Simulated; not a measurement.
# YF3 (Pnma): the dielectric response by several routes

Aim: the electronic dielectric constant of YF3 (Pnma) by perturbation theory and the RPA step of G0W0.

Main program and level: unnamed code; linear response on PBE, plane waves, PAW.

### 1. The structure

Symmetry: Pnma, No. 62, orthorhombic system. The conventional cell has a = 6.354 Å, b = 6.854 Å, c = 4.395 Å, α = 90.00°, β = 90.00°, γ = 90.00°. Nearest to Y lie 9 F at 2.28 to 2.54 Å. F has 3 Y at 2.28 to 2.54 Å nearest. Nearest to F lie 3 Y at 2.28 to 2.31 Å. Farther neighbours and most contacts between anions are not listed.

Coordinates:

```cif
data_structure
_symmetry_space_group_name_H-M 'Pnma'
_symmetry_Int_Tables_number 62
_cell_length_a 6.3537
_cell_length_b 6.8545
_cell_length_c 4.3953
_cell_angle_alpha 90.000
_cell_angle_beta 90.000
_cell_angle_gamma 90.000
_cell_volume 191.42
loop_
_atom_site_label
_atom_site_type_symbol
_atom_site_symmetry_multiplicity
_atom_site_Wyckoff_symbol
_atom_site_fract_x
_atom_site_fract_y
_atom_site_fract_z
_atom_site_occupancy
Y1 Y 4 c 0.36730 0.25000 0.05910 1
F1 F 4 c 0.52270 0.25000 0.59100 1
F2 F 8 d 0.16520 0.06430 0.37550 1
```

The cell and positions come from the Crystallography Open Database and are kept as given unless a step says otherwise. The default PAW set here is soft_2. Its files were made with PBE.

### 2. Response to a homogeneous field

ε∞ sets how strongly the crystal screens. Perturbation theory gives it with local fields and without a sum over empty bands.

This step: dielectric response by perturbation theory, PBE, plane waves, PAW.

Input file input.yaml:

```yaml
crystal:
  lattice:
    - [6.3537, 0.0, 0.0]
    - [0.0, 6.8545, 0.0]
    - [0.0, 0.0, 4.3953]
  atoms:
    - { symbol: "Y", position: [0.3673, 0.25, 0.0591] }
    - { symbol: "Y", position: [0.1327, 0.75, 0.5591] }
    - { symbol: "Y", position: [0.8673, 0.25, 0.4409] }
    - { symbol: "Y", position: [0.6327, 0.75, 0.9409] }
    - { symbol: F, position: [0.5227, 0.25, 0.591] }
    - { symbol: F, position: [0.9773, 0.75, 0.091] }
    - { symbol: F, position: [0.0227, 0.25, 0.909] }
    - { symbol: F, position: [0.4773, 0.75, 0.409] }
    - { symbol: F, position: [0.1652, 0.0643, 0.3755] }
    - { symbol: F, position: [0.3348, 0.9357, 0.8755] }
    - { symbol: F, position: [0.6652, 0.4357, 0.1245] }
    - { symbol: F, position: [0.8348, 0.5643, 0.6245] }
    - { symbol: F, position: [0.8348, 0.9357, 0.6245] }
    - { symbol: F, position: [0.6652, 0.0643, 0.1245] }
    - { symbol: F, position: [0.3348, 0.5643, 0.8755] }
    - { symbol: F, position: [0.1652, 0.4357, 0.3755] }
kpoints:
  mp_grid: { grid: [4, 4, 6] }
hamiltonian:
  xc: pbe
scf:
  occupations: { method: fixed }
dielectric: {}
```

Started as:

```bash
$ dft run input.yaml --threads 3 --pin off --max-ram 64512MiB --backend cuda --events-out ev --progress --plain --runs-dir out --devices 1 --max-vram 24GiB  # rebuilt from the run's record
```

Numbers of over 12 decimals in the logs are rounded to 6 here.

Output:

```text
GPUs: using 1 of 1 available (devices: 1).
Engine: dft, x86_64-unknown-linux-gnu
Pseudopotentials: kind: paw
Pseudopotential: Y, paw, valence charge 11, recommended cutoff 420 eV (normal), Y.paw
Pseudopotential: F, paw, valence charge 7, recommended cutoff 420 eV (normal), F.paw
Functional definition: PBE
  parameter kappa = 0.804
  parameter beta = 0.066725
  exchange = pbe_x(kappa = kappa, mu = beta*pi^2/3)
  correlation = pbe_c(beta = beta)
device memory: the entry about to start is reckoned to put 7.9 GiB on a device that reports 58.6 GiB free (of which the cap on the GPU budget leaves the run 24.0 GiB)
GPU FFT provider: cuFFT
GPU libraries: cuBLAS 13.8.2, cuFFT 12.4.0, cuSOLVER 12.3.4
Crystal: 16 atoms, lattice volume = 191.422 Å³
Basis set: ecut = 420 eV, 3753 PW (Γ), exchange–correlation on 96×96×60 points (8 copies of the dense FFT grid, shifted against one another)
Bands: 80, of which v1, the nominal top of the filled ones, is band 64 counted from 1 (63 counted from 0)
Symmetry: 8 space group operations
k-points: 52 of 96 (irreducible under 1 space group operation, time reversal used)
Non-local potential: Y, projectors of the file, l = 0: 3, l = 1: 2, l = 2: 2, l = 3: 1
Non-local potential: F, projectors of the file, l = 0: 2, l = 1: 2, l = 2: 1
PAW form: soft (Blöchl's): semilocal exchange-correlation on the pseudo side does not see the compensation charge
PAW one-centre angular grid: Y, 590 points (default); XC on 64 Gauss nodes
PAW one-centre angular grid: F, 110 points (default); XC on 64 Gauss nodes
Initial density: superposition of atomic densities (neutral atoms: chi_scale 0, normalization atom), corrected by the library's trained network
Initial wavefunctions: pseudopotential atomic-orbital guess
GPU buffer pool allocated for 69120 grid points (all kernels)
GPU transforms: local potential and band sums: pruned to the plane-wave sphere, on 45×45×30
Functional: x = pbe(κ = 0.804, μ = 0.219515), c = pbe(β = 0.066725)
SCF iter   1: F=—  HF=-25127.441167 eV  |F-HF|=—  |Δ(HF+E_count)|=         —  Δρ=1.39e-3  dr2=9.42e-4  ethr=1.77e-3  ⟨swp⟩=5.0  Hψ=12788  notcnv=0  defer=702
preconditioner: auto → Resta (q_TF=auto, 2.551 Å⁻¹)  ε∞=3.8  [insulator: Δε(μ)=7.888 eV  Ē_g=17.706 eV  n_scr=54 (ndim 8)  ℏωp=29.4 eV  f_vac=0.032  ε∞_Penn≈3.8]
SCF iter   2: F=—  HF=-25127.447432 eV  |F-HF|=—  |Δ(HF+E_count)|=   6.26e-3  Δρ=7.76e-4  dr2=3.33e-4  ethr=7.36e-7  ⟨swp⟩=3.0  Hψ=8625  notcnv=0  defer=720
SCF iter   3: F=—  HF=-25127.449153 eV  |F-HF|=—  |Δ(HF+E_count)|=   1.72e-3  Δρ=1.97e-4  dr2=4.85e-5  ethr=2.60e-7  ⟨swp⟩=2.0  Hψ=7288  notcnv=0  defer=720
SCF iter   4: F=—  HF=-25127.448865 eV  |F-HF|=—  |Δ(HF+E_count)|=   2.88e-4  Δρ=4.90e-5  dr2=3.25e-6  ethr=3.79e-8  ⟨swp⟩=2.0  Hψ=6574  notcnv=0  defer=312
SCF iter   5: F=—  HF=-25127.449211 eV  |F-HF|=—  |Δ(HF+E_count)|=   3.46e-4  Δρ=1.63e-5  dr2=5.08e-7  ethr=2.54e-9  ⟨swp⟩=2.0  Hψ=5714  notcnv=0  defer=312
SCF iter   6: F=—  HF=-25127.449212 eV  |F-HF|=—  |Δ(HF+E_count)|=   4.60e-7  Δρ=1.24e-5  dr2=1.79e-7  ethr=3.97e-10  ⟨swp⟩=2.0  Hψ=6871  notcnv=0  defer=312
SCF iter   7: F=—  HF=-25127.449212 eV  |F-HF|=—  |Δ(HF+E_count)|=   2.02e-8  Δρ=3.34e-6  dr2=1.38e-8  ethr=1.40e-10  ⟨swp⟩=2.0  Hψ=6856  notcnv=0  defer=312
SCF iter   8: F=—  HF=-25127.449212 eV  |F-HF|=—  |Δ(HF+E_count)|=   9.03e-9  Δρ=4.20e-7  dr2=2.87e-10  ethr=1.08e-11  ⟨swp⟩=2.0  Hψ=5668  notcnv=0  defer=312
SCF iter   9: F=-25127.449212 eV  HF=-25127.449212 eV  |F-HF|=7.28e-12  |Δ(HF+E_count)|=  5.02e-10  Δρ=6.14e-8  dr2=6.27e-12  ethr=1.00e-12  ⟨swp⟩=9.7  Hψ=12670  notcnv=0
SCF 1 converged in 9 iterations: F = -25127.449212 eV  dr2 = 6.27e-12
  greatest PAW one-centre occupation: 0.994 electrons in one spin orbital (limit 2), on the Y atom at site 3 (counted from 0), in its partial waves of l = 0
the response reads at least the filled bands of the reference SCF and the lowest empty band at each k-point, and that SCF's band table does not vouch for those bands. The notice of the band table in this run's record says why
device memory: the entry about to start is reckoned to put 0.1 GiB (of the 0.4 GiB reckoned in all, the device holds 0.3 GiB already) on a device that reports 58.3 GiB free (of which the cap on the GPU budget leaves the run 23.8 GiB)
device memory: the entry about to start is reckoned to put 3.5 GiB (of the 3.8 GiB reckoned in all, the device holds 0.3 GiB already) on a device that reports 58.3 GiB free (of which the cap on the GPU budget leaves the run 23.8 GiB)
DFPT response loops at Γ: preconditioner auto → none (the input reference at scf.mixing.eps_inf says where Resta's filter doesn't serve); β = 0.50; Broyden in place of MSR1
SCF converged after 9 iterations
Free energy (F): -25127.449212 eV
Harris-Foulkes:  -25127.449212 eV  (|F-HF|=7.28e-12)
Internal energy: -25127.449212 eV  (E = F + TS)
E sigma→0 (E₀):  -25127.449212 eV
Fermi energy:    5.538368 eV
--- Per-component energies (eV) ---
  E_band       = -644.849878
  E_kinetic    = 3709.370433
  E_local      = -8228.656328  (includes V_loc(G=0)·N_el)
  E_nonlocal   = 1078.077958
  E_hartree    = 2919.802671
  E_xc         = -1660.514898
  E_vxc        = -2036.186345  (∫ρ·V_xc dr)
  E_paw        = -13709.024245  (= ΣΔE_a)
  E_vpaw       = -1007.086079  (= ΣTr[D̂ρ^β])
  E_aug_tail   = 0.025105  (compensation charges beyond the density's cutoff)
  E_ewald      = -9236.529907
  E_smearing   = -0.000000  (= −TS)
  E_closure    = 0.000000  (closes the sum)
  Σ components = -25127.449212   (vs F -25127.449212, Δ=0.00e0)
--- Band table (eV; the first three rows and the last of 52) ---
  k-point 0: bands = [... 60 lower, 5.3842, 5.4351, 5.4454, 5.4814, 13.4820, 13.7728, 13.8202, 13.9275, ... 12 higher]
  k-point 1: bands = [... 60 lower, 5.2692, 5.3301, 5.4621, 5.4803, 13.5859, 13.7937, 13.8988, 13.9157, ... 12 higher]
  k-point 2: bands = [... 60 lower, 5.2020, 5.2172, 5.5071, 5.5090, 13.5031, 13.6043, 13.8564, 13.8893, ... 12 higher]
  k-point 51: bands = [... 60 lower, 5.3247, 5.3247, 5.3247, 5.3247, 13.7585, 13.7585, 13.7585, 13.7585, ... 12 higher]
--- Dielectric response (ions clamped): 3 representative field directions + reference, on 52 of 96 k-points (Σ response iterations 28) ---
  k mesh reduced under 1 symmetry operation, with k and −k counted as one. Each operation leaves every solved perturbation unchanged. A smaller set is not considered because the run solves the response to a homogeneous field
  ε∞ (high-frequency dielectric tensor):
        2.779828     0.000000     0.000000
        0.000000     2.695080     0.000000
        0.000000     0.000000     2.636335
  Born effective charges Z* (e; rows j = field, columns β = displacement):
    site 0:
         3.99831    0.00000   -0.27830
        -0.00000    3.83317    0.00000
        -0.13558    0.00000    3.65433
    site 1:
         3.99831   -0.00000    0.27830
        -0.00000    3.83317    0.00000
         0.13558    0.00000    3.65433
    site 2:
         3.99831    0.00000    0.27830
        -0.00000    3.83317    0.00000
         0.13558    0.00000    3.65433
    site 3:
         3.99831   -0.00000   -0.27830
        -0.00000    3.83317    0.00000
        -0.13558    0.00000    3.65433
    site 4:
        -1.46144    0.00000    0.27214
        -0.00000   -0.73379    0.00000
         0.29124    0.00000   -1.61046
    site 5:
        -1.46144    0.00000   -0.27214
        -0.00000   -0.73379    0.00000
        -0.29124    0.00000   -1.61046
    site 6:
        -1.46144    0.00000   -0.27214
        -0.00000   -0.73379    0.00000
        -0.29124    0.00000   -1.61046
    site 7:
        -1.46144    0.00000    0.27214
        -0.00000   -0.73379    0.00000
         0.29124    0.00000   -1.61046
    site 8:
        -1.26843    0.01884    0.25328
         0.01378   -1.54969    0.32969
         0.28407    0.33353   -1.02194
    site 9:
        -1.26843    0.01884   -0.25328
         0.01378   -1.54969   -0.32969
        -0.28407   -0.33353   -1.02194
    site 10:
        -1.26843   -0.01884   -0.25328
        -0.01378   -1.54969    0.32969
        -0.28407    0.33353   -1.02194
    site 11:
        -1.26843   -0.01884    0.25328
        -0.01378   -1.54969   -0.32969
         0.28407   -0.33353   -1.02194
    site 12:
        -1.26843    0.01884    0.25328
         0.01378   -1.54969    0.32969
         0.28407    0.33353   -1.02194
    site 13:
        -1.26843    0.01884   -0.25328
         0.01378   -1.54969   -0.32969
        -0.28407   -0.33353   -1.02194
    site 14:
        -1.26843   -0.01884   -0.25328
        -0.01378   -1.54969    0.32969
        -0.28407    0.33353   -1.02194
    site 15:
        -1.26843   -0.01884    0.25328
        -0.01378   -1.54969   -0.32969
         0.28407   -0.33353   -1.02194
  Z* charge neutrality: 6.309e-5 e pre-enforcement
  k-mesh period / interband length: 25.4 Å / 0.86 Å = 29.41 at k = (0.0000, 0.0000, 0.0000), direct gap 8.001 eV — 14 or more, which is no proof of convergence
```

The job ended after 40 s (1 × NVIDIA H100 80GB HBM3 (shared by 3 runs) with 3 threads of AMD EPYC 7R13 (Zen 3), shared host; peak memory 3 GiB; 86 s of CPU time).

The column dr2 measures how far the density is from self-consistency, as an energy; F and HF (Harris–Foulkes) agree once it is small.

One over ε∞ averages 0.37, above the quarter of exact exchange in PBE0, which should therefore fall short.

High-frequency dielectric tensor:

```
2.78 0.00 0.00
0.00 2.70 0.00
0.00 0.00 2.64
```

Born effective charge (e), principal values of the symmetric part by kind of site:

```tsv
atom	atoms with these values	low	middle	high	mean
Y1	4	3.56	3.83	4.10	3.83
F5	4	-1.83	-1.24	-0.73	-1.27
F9	8	-1.74	-1.36	-0.74	-1.28
```

In full for Y1:

```
 4.00  0.00 -0.28
 0.00  3.83  0.00
-0.14  0.00  3.65
```

### 3. RPA screening from the G0W0 run

G0W0 replaces the xc potential by the self-energy, built once from these orbitals. Only a window of levels is corrected, while the sums run over the empty bands that the input names.

This step: G0W0 on PBE, plane waves, PAW.

input.yaml: that of step 2 with these lines changed.

```diff
@@ -23,3 +23,3 @@
 kpoints:
-  mp_grid: { grid: [4, 4, 6] }
+  mp_grid: { grid: [2, 2, 4] }
 hamiltonian:
@@ -28,2 +28,7 @@
   occupations: { method: fixed }
-dielectric: {}
+gw:
+  n_empty_bands: 798
+  ecut_chi: 150.0
+  qp_bands: [v4, c4]
+  qp_kpoints: band_edges
+  screening: { model: contour_deformation }
```

Output:

```text
GPUs: using 1 of 1 available (devices: 1).
[...]
GPU FFT provider: cuFFT
GPU libraries: cuBLAS 13.8.2, cuFFT 12.4.0, cuSOLVER 12.3.4
Crystal: 16 atoms, lattice volume = 191.422 Å³
Basis set: ecut = 420 eV, 3753 PW (Γ)
Bands: 80, of which v1, the nominal top of the filled ones, is band 64 counted from 1 (63 counted from 0)
[... 1 set-up line as in the run before ...]
[...]
k-points: 12 of 16
[...]
0    68     13.9275   -10.8478    -4.4497   -17.1152  0.8438    15.7695    15.7452  root
[...]
11    65     13.7585   -10.0171    -4.5853   -16.3905  0.8467    15.5701    15.5465  root
    11    66     13.7585   -10.0171    -4.5853   -16.3905  0.8467    15.5701    15.5465  root
    11    67     13.7585   -10.0171    -4.5853   -16.3905  0.8467    15.5701    15.5465  root
    11    68     13.7585   -10.0171    -4.5853   -16.3905  0.8467    15.5701    15.5465  root
[key lines of the parts left out:]
SCF converged after 6 iterations
Free energy (F): -25127.449351 eV
Fermi energy:    5.538517 eV
```

It took 23 s on 1 × NVIDIA H100 80GB HBM3 (shared by 3 runs) with 3 threads; peak memory 2.5 GiB.

Numbers from this step:

```yaml
bands_summed: 862
rpa_eps_infinity_on_this_mesh_eigenvalues: 2.538, 2.594, 2.672
plane_waves_in_the_screening_matrix: 793
g0w0_gap_on_the_mesh: 11.24 eV
k_of_the_valence_top: 0, 0, 0
k_of_the_conduction_bottom: 0, 0, 0
starting_gap_on_the_mesh: 7.892 eV
least_direct_g0w0_gap_on_the_computed_points: 11.24 eV
```

The gap on the mesh goes from 7.89 eV to 11.24 eV, a correction of +3.35 eV, though a band edge has moved to another state.

Mean over the mesh in bins of 0.25 1/Å. The static inverse dielectric function, diagonal by length of q+G:

length of q+G (Å⁻¹), static inverse dielectric function, diagonal and a bar from the least value:
```
     0.36      0.410 
     0.56      0.422 #
     0.78      0.456 ##
     1.03      0.499 #####
     1.24      0.538 #######
     1.50      0.587 ##########
     1.76      0.633 ############
     2.02      0.675 ##############
     2.26      0.713 ################
     2.51      0.747 ##################
     2.75      0.778 ####################
     3.00      0.805 #####################
     3.25      0.829 #######################
     3.50      0.850 ########################
     3.75      0.868 #########################
     4.01      0.884 ##########################
     4.25      0.898 ##########################
     4.50      0.910 ###########################
     4.75      0.921 ############################
     5.01      0.931 ############################
     5.24      0.940 #############################
     5.50      0.948 #############################
     5.75      0.956 #############################
     6.00      0.963 ##############################
     6.20      0.967 ##############################
```

### 4. The values together

Times are wall times on 1 × NVIDIA H100 80GB HBM3 (shared by 3 runs) with 3 threads of AMD EPYC 7R13 (Zen 3), shared host, good to a factor of about two.

```tsv
method	mesh	ε∞, low	middle	high	mean	time
perturbation theory (local fields and xc kernel)	4×4×6	2.64	2.70	2.78	2.70	40 s
RPA with local fields, on the GW mesh	2×2×4	2.54	2.59	2.67	2.60	23 s
```

### 5. Summary of results

* perturbation theory (local fields and xc kernel): 2.64, 2.70, 2.78
* RPA with local fields, on the GW mesh: 2.54, 2.59, 2.67

**Reading.** Mean Born effective charge: Y1 3.83, F5 -1.27, F9 -1.28 e. The RPA values on the 2×2×4 mesh average 0.96 times those of perturbation theory (means 2.60 and 2.70). Without the xc kernel RPA should lie a little lower, as the mean does. PBE usually puts the gap too low, which tends to raise ε∞. Ions are clamped, so the lattice part of the static constant is not in these numbers.

[Paths, hosts, dates, memory and timing lines, banners, echoed tables and standing remarks are left out of the program output.]

[Logs are printed without paths, hosts, clocks, repeated set-up lines and the standing remarks that a program may print on its own settings, such as how far it seeks lower states.]

[Runs of the session that timed out or met a known fault of the program may be left out.]

[Cells called generated may have been cut or substituted from an entry of the Crystallography Open Database or the Materials Project.]

[Hosts, paths, dates, database ids (printed as entryN), source tags and the programs' standing remarks are cut or masked in the printed files.]
